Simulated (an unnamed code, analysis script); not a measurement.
# GdPdN: energy against the total moment, part 2 of 3

Wanted: E(M), the field that holds each moment, and the spin susceptibility of GdPdN.

unnamed code; PBE with U = 4.2 eV on Gd f (ortho-atomic projectors), PAW set soft_1.

So far. Step 2 (The collinear state): The run ends ferromagnetic, with a net moment of 14.3 μB a cell. Only this order was typed. Step 3 (The same state on a denser mesh): The run ends ferromagnetic, with a net moment of 14.1 μB a cell, against 14.3 μB on the first mesh.

### 4. The non-magnetic reference

Level of this step: unnamed-code DFT without spin polarisation; PBE+U, PAW set soft_1; PAW set soft_1 (unnamed code).

The state without spin is the zero of E(M).

input.yaml

```yaml
crystal:
  lattice:
    - [4.091719, 0.0, 0.0]
    - [-2.04586, 3.543533, 0.0]
    - [0.0, 0.0, 7.526577]
  atoms:
    - { symbol: Gd, position: [0.0, 0.0, 0.0] }
    - { symbol: Gd, position: [0.0, 0.0, 0.5] }
    - { symbol: "N", position: [0.66666667, 0.33333333, 0.25] }
    - { symbol: "N", position: [0.33333333, 0.66666667, 0.75] }
    - { symbol: Pd, position: [0.66666667, 0.33333333, 0.75] }
    - { symbol: Pd, position: [0.33333333, 0.66666667, 0.25] }
kpoints:
  mp_grid: { grid: [11, 11, 5] }
hamiltonian:
  xc: pbe
  hubbard:
    projectors: ortho-atomic
    sites: [{ species: Gd, l: f, u_eff: 4.2 }]
  pseudopotentials: { kind: paw, paw: { folder: soft_1 } }
scf:
  occupations: { method: fermi_dirac, width: 0.02 }
  max_iter: 120
  convergence: { dr2_threshold: 1.0e-08 }
basis:
  ecutwfc: 420.0
```

Started as:

```console
dft run input.yaml --threads 1 --pin off --max-ram 2560MiB --backend cpu --events-out ev --progress --plain --runs-dir out
```

Numbers of over 12 decimals in the logs are rounded to 6 here.

The log of the run:

```text
band count auto-derived: 53, from the close of a first SCF at 50 (N_el = 82.0; filled up to band 41; 50 by the electrons, moments and atoms)
[...]
Crystal: 6 atoms, lattice volume = 109.129 Å³
Basis set: ecut = 420 eV, 2113 PW (Γ)
Bands: 50, of which v1, the nominal top of the filled ones, is band 41 counted from 1 (40 counted from 0)
Symmetry: 24 space group operations
[...]
k-points: 48 of 605
[...]
SCF iter   1: F=—  HF=-33444.002120 eV  |F-HF|=—  |Δ(HF+E_count)|=         —  Δρ=9.88e-1  dr2=1.52e3  ethr=3.10e-3  ⟨swp⟩=6.0  Hψ=8178  notcnv=0
[...]
SCF iter  60: F=-33363.119545 eV  HF=-33363.119545 eV  |F-HF|=2.08e-9  |Δ(HF+E_count)|=   4.09e-9  Δρ=1.29e-6  dr2=3.19e-9  ethr=1.22e-11  ⟨swp⟩=19.9  Hψ=16292  notcnv=0
SCF 1, on 50 bands, converged in 60 iterations: F = -33363.119545 eV; the run's SCF on all bands comes behind
[...]
The result of the SCF on 50 bands, without forces or a stress, told ahead of the SCF on all bands, whose result is the run's:
SCF converged after 60 iterations
Free energy (F): -33363.119545 eV
[...]
Internal energy: -33363.101126 eV  (E = F + TS)
E sigma→0 (E₀):  -33363.110335 eV
Entropy (-TS):   -0.018419 eV (-3.070 meV/atom)
Fermi energy:    12.968641 eV
[...]
--- Band table (eV; the first three rows and the last of 48) ---
  k-point 0: bands = [... 37 lower, 12.8036, 12.9189, 13.4484, 13.4484, 14.2433, 14.2433, 15.3837, 15.7672, ... 5 higher]
  k-point 1: bands = [... 37 lower, 12.7478, 12.9909, 13.5735, 13.5735, 14.1911, 14.1911, 15.0698, 15.8022, ... 5 higher]
  k-point 2: bands = [... 37 lower, 12.6661, 13.5697, 13.8180, 13.8180, 14.0422, 14.0422, 14.3660, 15.9194, ... 5 higher]
  k-point 47: bands = [... 37 lower, 12.5017, 12.6680, 12.6748, 12.9813, 13.0048, 15.3640, 15.4557, 16.5180, ... 5 higher]
Bands: 53, of which v1, the nominal top of the filled ones, is band 41 counted from 1 (40 counted from 0)
[...]
SCF iter   1: F=—  HF=-33363.119545 eV  |F-HF|=—  |Δ(HF+E_count)|=         —  Δρ=4.72e-6  dr2=2.97e-8  ethr=4.96e-7  ⟨swp⟩=3.5  Hψ=15722  notcnv=0
eigensolver tolerance schedule: the retry pair's looser diagonalisation over-reported the residual by 13716.51 of it (diagonalisation noise at an unbounded share of the residual, at the tolerance the schedule requests for it); recorded, not acted on — ethr = c·dr2/N_el stays at c = 1.0e-1
[...]
SCF iter   2: F=—  HF=-33363.119545 eV  |F-HF|=—  |Δ(HF+E_count)|=   4.31e-7  Δρ=1.75e-5  dr2=3.69e-7  ethr=3.62e-11  ⟨swp⟩=3.9  Hψ=6932  notcnv=0
SCF iter   3: F=-33363.119545 eV  HF=-33363.119545 eV  |F-HF|=1.42e-9  |Δ(HF+E_count)|=   2.60e-8  Δρ=1.03e-6  dr2=1.49e-9  ethr=1.22e-11  ⟨swp⟩=3.4  Hψ=7782  notcnv=0
SCF 2 converged in 3 iterations: F = -33363.119545 eV  dr2 = 1.49e-9
SCF converged after 63 iterations (60 of them on 50 bands)
Free energy (F): -33363.119545 eV
[...]
Internal energy: -33363.101126 eV  (E = F + TS)
E sigma→0 (E₀):  -33363.110335 eV
Entropy (-TS):   -0.018419 eV (-3.070 meV/atom)
Fermi energy:    12.968639 eV
[...]
--- Band table (eV; the first three rows and the last of 48) ---
  k-point 0: bands = [... 37 lower, 12.8036, 12.9189, 13.4484, 13.4484, 14.2433, 14.2433, 15.3837, 15.7672, ... 8 higher]
  k-point 1: bands = [... 37 lower, 12.7478, 12.9909, 13.5735, 13.5735, 14.1911, 14.1911, 15.0698, 15.8022, ... 8 higher]
  k-point 2: bands = [... 37 lower, 12.6661, 13.5697, 13.8180, 13.8180, 14.0422, 14.0422, 14.3660, 15.9194, ... 8 higher]
  k-point 47: bands = [... 37 lower, 12.5017, 12.6680, 12.6748, 12.9813, 13.0048, 15.3640, 15.4557, 16.5180, ... 8 higher]
Occupation matrices written to <dir>
```

Wall time 2.2 min (1 thread of Arm Neoverse V1, shared host); peak memory 0.56 GiB.

The free collinear run lies 17047 meV below it.

### 5. Total moment fixed at 1.778 μB

Two Fermi levels, one a spin, hold the total moment exactly, which reaches states that a free run would leave.

input.yaml, the sections that differ from step 4:

```yaml
crystal:
  lattice:
    - [4.091719, 0.0, 0.0]
    - [-2.04586, 3.543533, 0.0]
    - [0.0, 0.0, 7.526577]
  atoms:
    - { symbol: Gd, position: [0.0, 0.0, 0.0], spin: 0.889 }
    - { symbol: Gd, position: [0.0, 0.0, 0.5], spin: 0.889 }
    - { symbol: "N", position: [0.66666667, 0.33333333, 0.25] }
    - { symbol: "N", position: [0.33333333, 0.66666667, 0.75] }
    - { symbol: Pd, position: [0.66666667, 0.33333333, 0.75] }
    - { symbol: Pd, position: [0.33333333, 0.66666667, 0.25] }
magnetization:
  spin_polarized: true
  initial_magnetization: 1.778
  spin_locking: { lock_magnetization: hard }
# kpoints, hamiltonian, scf, basis: as in step 4
```

The log of the run:

```text
Warning: where an SCF of this run starts from atoms to list the orders of its open shells, Gd (sites 0, 1, from 0) starts with 6.61 μB on its 4f shell, in the place of the 0.89 μB that the deck gives it: an open f shell starts with all that it can hold by Hund's first rule. To start from spheres of the given moment, type scf.initial_density.shell_occupations: []
band count auto-derived: 53 (N_el = 82.0; filled up to band 42; 51 by the electrons, moments and atoms)
Engine: dft, aarch64-unknown-linux-gnu
Pseudopotentials: kind: paw
Pseudopotential: Gd, paw, valence charge 18, recommended cutoff 420 eV (normal), soft_1/Gd.paw
Pseudopotential: N, paw, valence charge 5, recommended cutoff 420 eV (normal), soft_1/N.paw
Pseudopotential: Pd, paw, valence charge 18, recommended cutoff 420 eV (normal), soft_1/Pd.paw
Functional definition: PBE
  parameter kappa = 0.804
  parameter beta = 0.066725
  exchange = pbe_x(kappa = kappa, mu = beta*pi^2/3)
  correlation = pbe_c(beta = beta)
Crystal: 6 atoms, lattice volume = 109.129 Å³
Basis set: ecut = 420 eV, 2113 PW (Γ)
Bands: 53, of which v1, the nominal top of the filled ones, is band 41 counted from 1 (40 counted from 0)
Symmetry: 24 space group operations
Space group: P63/mmc (ITA 194), of the structure as read, at distance tolerance 4.8e-5 Å
Magnetic group: BNS 194.263 (UNI 1493), of the structure as read, at distance tolerance 4.8e-5 Å
k-points: 48 of 605
Non-local potential: Gd, projectors of the file, l = 0: 3, l = 1: 2, l = 2: 2, l = 3: 3
Non-local potential: N, projectors of the file, l = 0: 2, l = 1: 2, l = 2: 1
Non-local potential: Pd, projectors of the file, l = 0: 2, l = 1: 2, l = 2: 2, l = 3: 1
PAW form: soft (Blöchl's): semilocal exchange-correlation on the pseudo side does not see the compensation charge
PAW one-centre angular grid: Gd, 590 points (default); XC on 64 Gauss nodes
PAW one-centre angular grid: N, 110 points (default); XC on 64 Gauss nodes
PAW one-centre angular grid: Pd, 590 points (default); XC on 64 Gauss nodes
Initial density: superposition of atomic densities (chi_scale 0.1, normalization cell, long waves kept (reshape's long-wave potential 0.00 eV rms))
Starting moments: Σ|m| = 1.778 μB on 2 of 6 sites
Initial wavefunctions: pseudopotential atomic-orbital guess
Functional: x = pbe(κ = 0.804, μ = 0.219515), c = pbe(β = 0.066725)
SCF iter   1: F=—  HF=-33377.356984 eV  |F-HF|=—  |Δ(HF+E_count)|=         —  Δρ=2.55e-1 (↑2.55e-1 ↓1.37e-1)  dr2=2.73e2  dr2_m=8.58e0  M=1.778 μB ∫|m|=20.534 μB  β_m=0.30  ethr=3.10e-3  ⟨swp⟩=5.5  Hψ=16164  notcnv=0  defer=5
preconditioner: auto → Kerker (q_TF=auto, 2.601 Å⁻¹)  [metal: Δε(μ)=0.000 eV  Ē_g=9.279 eV  σ=0.020 eV  W_gap=0.00  n_scr=36 (ndim 8)  ℏωp=26.6 eV  f_vac=0.000  D(μ)=33.19/eV (n_scr^D=736)]
spin=Collinear: Kerker preconditioning applied to the charge; magnetization (m = ρ↑ − ρ↓) channel mixes plain (no charge-response kernel on spin).
[...]
SCF iter   6: F=—  HF=-33364.619418 eV  |F-HF|=—  |Δ(HF+E_count)|=    1.52e0  Δρ=2.76e-2 (↑2.76e-2 ↓1.90e-2)  dr2=6.85e-1  dr2_m=4.59e-1  M=1.778 μB ∫|m|=16.479 μB  β_m=0.91  ethr=1.31e-3  ⟨swp⟩=5.8  Hψ=11760  notcnv=0  defer=433
SCF iter   7: F=—  HF=-33364.958850 eV  |F-HF|=—  |Δ(HF+E_count)|=   3.39e-1  Δρ=1.28e-2 (↑6.03e-3 ↓1.28e-2)  dr2=1.29e-1  dr2_m=7.07e-2  M=1.778 μB ∫|m|=16.517 μB  β_m=0.80  ethr=8.36e-4  ⟨swp⟩=5.8  Hψ=12465  notcnv=0  defer=211
SCF iter   8: F=—  HF=-33364.984036 eV  |F-HF|=—  |Δ(HF+E_count)|=         —  Δρ=4.23e-3 (↑4.23e-3 ↓3.07e-3)  dr2=5.90e-2  dr2_m=7.07e-3  M=1.778 μB ∫|m|=16.471 μB  β_m=0.80  ethr=1.57e-4  ⟨swp⟩=5.0  Hψ=11611  notcnv=0  defer=262
Mixer restart at iter 8: flushing history
SCF iter   9: F=—  HF=-33358.652360 eV  |F-HF|=—  |Δ(HF+E_count)|=         —  Δρ=6.24e-3 (↑5.84e-3 ↓6.24e-3)  dr2=8.93e-3  dr2_m=3.44e-2  M=1.778 μB ∫|m|=16.474 μB  β_m=1.00  ethr=7.20e-5  ⟨swp⟩=5.7  Hψ=12368  notcnv=0  defer=309
[...]
SCF iter  62: F=—  HF=-33368.659086 eV  |F-HF|=—  |Δ(HF+E_count)|=   7.57e-4  Δρ=1.09e-4 (↑9.18e-5 ↓1.09e-4)  dr2=8.35e-7  dr2_m=9.92e-6  M=1.778 μB ∫|m|=3.533 μB  β_m=0.95  ethr=5.20e-10  ⟨swp⟩=3.2  Hψ=11810  notcnv=0  defer=148
SCF iter  63: F=—  HF=-33368.659495 eV  |F-HF|=—  |Δ(HF+E_count)|=   4.09e-4  Δρ=1.10e-4 (↑9.54e-5 ↓1.10e-4)  dr2=5.60e-7  dr2_m=1.04e-5  M=1.778 μB ∫|m|=3.532 μB  β_m=0.07  ethr=5.20e-10  ⟨swp⟩=2.7  Hψ=8526  notcnv=0  defer=148
SCF iter  64: F=—  HF=-33368.658909 eV  |F-HF|=—  |Δ(HF+E_count)|=   5.86e-4  Δρ=1.07e-4 (↑9.29e-5 ↓1.07e-4)  dr2=5.64e-7  dr2_m=9.89e-6  M=1.778 μB ∫|m|=3.533 μB  β_m=0.09  ethr=5.20e-10  ⟨swp⟩=2.9  Hψ=8798  notcnv=0  defer=148
SCF iter  65: F=—  HF=-33368.657838 eV  |F-HF|=—  |Δ(HF+E_count)|=   1.07e-3  Δρ=1.04e-4 (↑8.85e-5 ↓1.04e-4)  dr2=3.92e-7  dr2_m=9.11e-6  M=1.778 μB ∫|m|=3.534 μB  β_m=0.15  ethr=5.20e-10  ⟨swp⟩=3.6  Hψ=11068  notcnv=0  defer=148
SCF iter  66: F=—  HF=-33368.656118 eV  |F-HF|=—  |Δ(HF+E_count)|=   1.72e-3  Δρ=9.70e-5 (↑8.40e-5 ↓9.70e-5)  dr2=4.97e-7  dr2_m=8.03e-6  M=1.778 μB ∫|m|=3.537 μB  β_m=0.46  ethr=4.79e-10  ⟨swp⟩=4.0  Hψ=12475  notcnv=0  defer=148
SCF iter  67: F=—  HF=-33368.652308 eV  |F-HF|=—  |Δ(HF+E_count)|=   3.81e-3  Δρ=8.67e-5 (↑8.55e-5 ↓8.67e-5)  dr2=2.09e-6  dr2_m=6.89e-6  M=1.778 μB ∫|m|=3.543 μB  β_m=0.92  ethr=4.79e-10  ⟨swp⟩=4.5  Hψ=15057  notcnv=0  defer=150
SCF iter  68: F=—  HF=-33368.647990 eV  |F-HF|=—  |Δ(HF+E_count)|=   4.32e-3  Δρ=2.01e-4 (↑2.01e-4 ↓1.63e-4)  dr2=2.82e-5  dr2_m=2.77e-5  M=1.778 μB ∫|m|=3.552 μB  β_m=0.90  ethr=4.79e-10  ⟨swp⟩=4.9  Hψ=16773  notcnv=0  defer=188  recentre
SCF iter  69: F=—  HF=-33368.648302 eV  |F-HF|=—  |Δ(HF+E_count)|=   3.12e-4  Δρ=1.22e-4 (↑1.22e-4 ↓1.11e-4)  dr2=7.35e-6  dr2_m=1.18e-5  M=1.778 μB ∫|m|=3.552 μB  β_m=1.00  ethr=4.79e-10  ⟨swp⟩=3.1  Hψ=11978  notcnv=0  defer=187
SCF iter  70: F=—  HF=-33368.647764 eV  |F-HF|=—  |Δ(HF+E_count)|=   5.38e-4  Δρ=1.94e-4 (↑1.94e-4 ↓1.77e-4)  dr2=2.24e-5  dr2_m=3.01e-5  M=1.778 μB ∫|m|=3.552 μB  β_m=1.00  ethr=4.79e-10  ⟨swp⟩=3.3  Hψ=10798  notcnv=0  defer=194  recentre
SCF iter  71: F=—  HF=-33368.647987 eV  |F-HF|=—  |Δ(HF+E_count)|=   2.23e-4  Δρ=1.99e-4 (↑1.99e-4 ↓1.76e-4)  dr2=2.35e-5  dr2_m=3.03e-5  M=1.778 μB ∫|m|=3.552 μB  β_m=1.00  ethr=4.79e-10  ⟨swp⟩=2.9  Hψ=8927  notcnv=0  defer=188
Error: SIGTERM received: cancelled by the caller after 71 completed SCF iterations
```

Run time: 6.1 min. Hardware: 1 thread; peak memory 0.89 GiB.

The run was cut off at the time left to it in the session, and no result is taken from it.

### 6. Total moment fixed at 3.556 μB

input.yaml, the sections that differ from step 5:

```yaml
crystal:
  lattice:
    - [4.091719, 0.0, 0.0]
    - [-2.04586, 3.543533, 0.0]
    - [0.0, 0.0, 7.526577]
  atoms:
    - { symbol: Gd, position: [0.0, 0.0, 0.0], spin: 1.778 }
    - { symbol: Gd, position: [0.0, 0.0, 0.5], spin: 1.778 }
    - { symbol: "N", position: [0.66666667, 0.33333333, 0.25] }
    - { symbol: "N", position: [0.33333333, 0.66666667, 0.75] }
    - { symbol: Pd, position: [0.66666667, 0.33333333, 0.75] }
    - { symbol: Pd, position: [0.33333333, 0.66666667, 0.25] }
magnetization:
  spin_polarized: true
  initial_magnetization: 3.556
  spin_locking: { lock_magnetization: hard }
# kpoints, hamiltonian, scf, basis: as in step 5
```

The log of the run:

```text
Warning: where an SCF of this run starts from atoms to list the orders of its open shells, Gd (sites 0, 1, from 0) starts with 6.61 μB on its 4f shell, in the place of the 1.78 μB that the deck gives it: an open f shell starts with all that it can hold by Hund's first rule. To start from spheres of the given moment, type scf.initial_density.shell_occupations: []
[...]
E_closure    = 0.000000  (closes the sum)
  Σ components = -33368.078864   (vs F -33368.078864, Δ=0.00e0)
Occupation matrices written to <dir>
Error: SIGTERM received: cancelled ahead of the end of the searches for a lower state and the checks behind the self-consistent cycle: the result that stood is reported, with what was made of it, and may lie above the state on which the run would have ended. Run again (if it sets checkpoint.write, name a new directory there), the deck makes the searches and checks
[key lines of the parts left out:]
SCF converged after 73 iterations
Magnetization: 3.5560 μB (42.7780 up, 39.2220 down)
Free energy (F): -33368.078864 eV
Fermi energy:    13.933980 (↑ 12.442102, ↓ 15.425859) eV
```

Wall time 6.2 min (1 thread); peak memory 1.6 GiB.

The run was cut off at the time left to it in the session, and no result is taken from it.

### 7. Total moment fixed at 5.333 μB

input.yaml, the sections that differ from step 6:

```yaml
crystal:
  lattice:
    - [4.091719, 0.0, 0.0]
    - [-2.04586, 3.543533, 0.0]
    - [0.0, 0.0, 7.526577]
  atoms:
    - { symbol: Gd, position: [0.0, 0.0, 0.0], spin: 2.6665 }
    - { symbol: Gd, position: [0.0, 0.0, 0.5], spin: 2.6665 }
    - { symbol: "N", position: [0.66666667, 0.33333333, 0.25] }
    - { symbol: "N", position: [0.33333333, 0.66666667, 0.75] }
    - { symbol: Pd, position: [0.66666667, 0.33333333, 0.75] }
    - { symbol: Pd, position: [0.33333333, 0.66666667, 0.25] }
magnetization:
  spin_polarized: true
  initial_magnetization: 5.333
  spin_locking: { lock_magnetization: hard }
# kpoints, hamiltonian, scf, basis: as in step 6
```

The log of the run:

```text
Warning: where an SCF of this run starts from atoms to list the orders of its open shells, Gd (sites 0, 1, from 0) starts with 6.61 μB on its 4f shell, in the place of the 2.67 μB that the deck gives it: an open f shell starts with all that it can hold by Hund's first rule. To start from spheres of the given moment, type scf.initial_density.shell_occupations: []
Engine: dft, aarch64-unknown-linux-gnu
[...]
E_closure    = -0.000000  (closes the sum)
  Σ components = -33370.337517   (vs F -33370.337517, Δ=0.00e0)
Occupation matrices written to <dir>
Error: SIGTERM received: cancelled ahead of the end of the searches for a lower state and the checks behind the self-consistent cycle: the result that stood is reported, with what was made of it, and may lie above the state on which the run would have ended. Run again (if it sets checkpoint.write, name a new directory there), the deck makes the searches and checks
[key lines of the parts left out:]
SCF converged after 82 iterations
Magnetization: 5.3330 μB (43.6665 up, 38.3335 down)
Free energy (F): -33370.337517 eV
Fermi energy:    13.944579 (↑ 12.786910, ↓ 15.102249) eV
```

Wall time 6.2 min (1 thread); peak memory 0.9 GiB.

The run was cut off at the time left to it in the session, and no result is taken from it.

### 8. Total moment fixed at 7.111 μB

input.yaml, the sections that differ from step 7:

```yaml
crystal:
  lattice:
    - [4.091719, 0.0, 0.0]
    - [-2.04586, 3.543533, 0.0]
    - [0.0, 0.0, 7.526577]
  atoms:
    - { symbol: Gd, position: [0.0, 0.0, 0.0], spin: 3.5555 }
    - { symbol: Gd, position: [0.0, 0.0, 0.5], spin: 3.5555 }
    - { symbol: "N", position: [0.66666667, 0.33333333, 0.25] }
    - { symbol: "N", position: [0.33333333, 0.66666667, 0.75] }
    - { symbol: Pd, position: [0.66666667, 0.33333333, 0.75] }
    - { symbol: Pd, position: [0.33333333, 0.66666667, 0.25] }
magnetization:
  spin_polarized: true
  initial_magnetization: 7.111
  spin_locking: { lock_magnetization: hard }
# kpoints, hamiltonian, scf, basis: as in step 7
```

The log of the run:

```text
Warning: where an SCF of this run starts from atoms to list the orders of its open shells, Gd (sites 0, 1, from 0) starts with 6.61 μB on its 4f shell, in the place of the 3.56 μB that the deck gives it: an open f shell starts with all that it can hold by Hund's first rule. To start from spheres of the given moment, type scf.initial_density.shell_occupations: []
Engine: dft, aarch64-unknown-linux-gnu
Pseudopotentials: kind: paw
Pseudopotential: Gd, paw, valence charge 18, recommended cutoff 420 eV (normal), soft_1/Gd.paw
[...]
SCF iter  42: F=-33373.014101 eV  HF=-33373.014101 eV  |F-HF|=2.18e-11  |Δ(HF+E_count)|=  4.37e-10  Δρ=2.36e-7 (↑2.36e-7 ↓2.09e-7)  dr2=2.15e-10  dr2_m=5.03e-12  M=7.111 μB ∫|m|=19.327 μB  ethr=1.00e-12  ⟨swp⟩=8.6  Hψ=21523  notcnv=0
SCF 1 converged in 42 iterations: F = -33373.014101 eV  dr2 = 2.15e-10
[...]
Starting moments: Σ|m| = 7.111 μB on 2 of 6 sites; this step starts from the density that it was given
[...]
spin=Collinear: Kerker preconditioning applied to the charge; magnetization (m = ρ↑ − ρ↓) channel mixes plain (no charge-response kernel on spin).
[...]
```

Run time: 6.2 min. Hardware: 1 thread; peak memory 1.7 GiB.

The run was cut off at the time left to it in the session, and no result is taken from it.

### 9. Total moment fixed at 8.889 μB

input.yaml, the sections that differ from step 8:

```yaml
crystal:
  lattice:
    - [4.091719, 0.0, 0.0]
    - [-2.04586, 3.543533, 0.0]
    - [0.0, 0.0, 7.526577]
  atoms:
    - { symbol: Gd, position: [0.0, 0.0, 0.0], spin: 4.4445 }
    - { symbol: Gd, position: [0.0, 0.0, 0.5], spin: 4.4445 }
    - { symbol: "N", position: [0.66666667, 0.33333333, 0.25] }
    - { symbol: "N", position: [0.33333333, 0.66666667, 0.75] }
    - { symbol: Pd, position: [0.66666667, 0.33333333, 0.75] }
    - { symbol: Pd, position: [0.33333333, 0.66666667, 0.25] }
magnetization:
  spin_polarized: true
  initial_magnetization: 8.889
  spin_locking: { lock_magnetization: hard }
# kpoints, hamiltonian, scf, basis: as in step 8
```

The log of the run:

```text
Warning: where an SCF of this run starts from atoms to list the orders of its open shells, Gd (sites 0, 1, from 0) starts with 6.61 μB on its 4f shell, in the place of the 4.44 μB that the deck gives it: an open f shell starts with all that it can hold by Hund's first rule. To start from spheres of the given moment, type scf.initial_density.shell_occupations: []
Engine: dft, aarch64-unknown-linux-gnu
Pseudopotentials: kind: paw
Pseudopotential: Gd, paw, valence charge 18, recommended cutoff 420 eV (normal), soft_1/Gd.paw
[...]
SCF iter  40: F=-33375.588520 eV  HF=-33375.588520 eV  |F-HF|=3.99e-9  |Δ(HF+E_count)|=   2.29e-9  Δρ=9.87e-7 (↑9.87e-7 ↓7.86e-7)  dr2=3.95e-9  dr2_m=6.71e-11  M=8.889 μB ∫|m|=17.870 μB  ethr=3.26e-12  ⟨swp⟩=7.3  Hψ=19561  notcnv=0
SCF 1 converged in 40 iterations: F = -33375.588520 eV  dr2 = 3.95e-9
[...]
Starting moments: Σ|m| = 8.889 μB on 2 of 6 sites; this step starts from the density that it was given
[...]
spin=Collinear: Kerker preconditioning applied to the charge; magnetization (m = ρ↑ − ρ↓) channel mixes plain (no charge-response kernel on spin).
[...]
```

Elapsed: 6.2 min, on 1 thread; peak memory 1.7 GiB.

The run was cut off at the time left to it in the session, and no result is taken from it.

(Part 2 of 3 ends here.)

[Logs and program files are shortened in this print: banners, set-up blocks, solver, clock and traceback lines can be left out without a mark of their own.]

[Logs are printed without paths, hosts, clocks, repeated set-up lines and the standing remarks that a program may print on its own settings, such as how far it seeks lower states.]

[Hosts, paths, dates, database ids (printed as entryN), source tags and the programs' standing remarks are cut or masked in the printed files.]
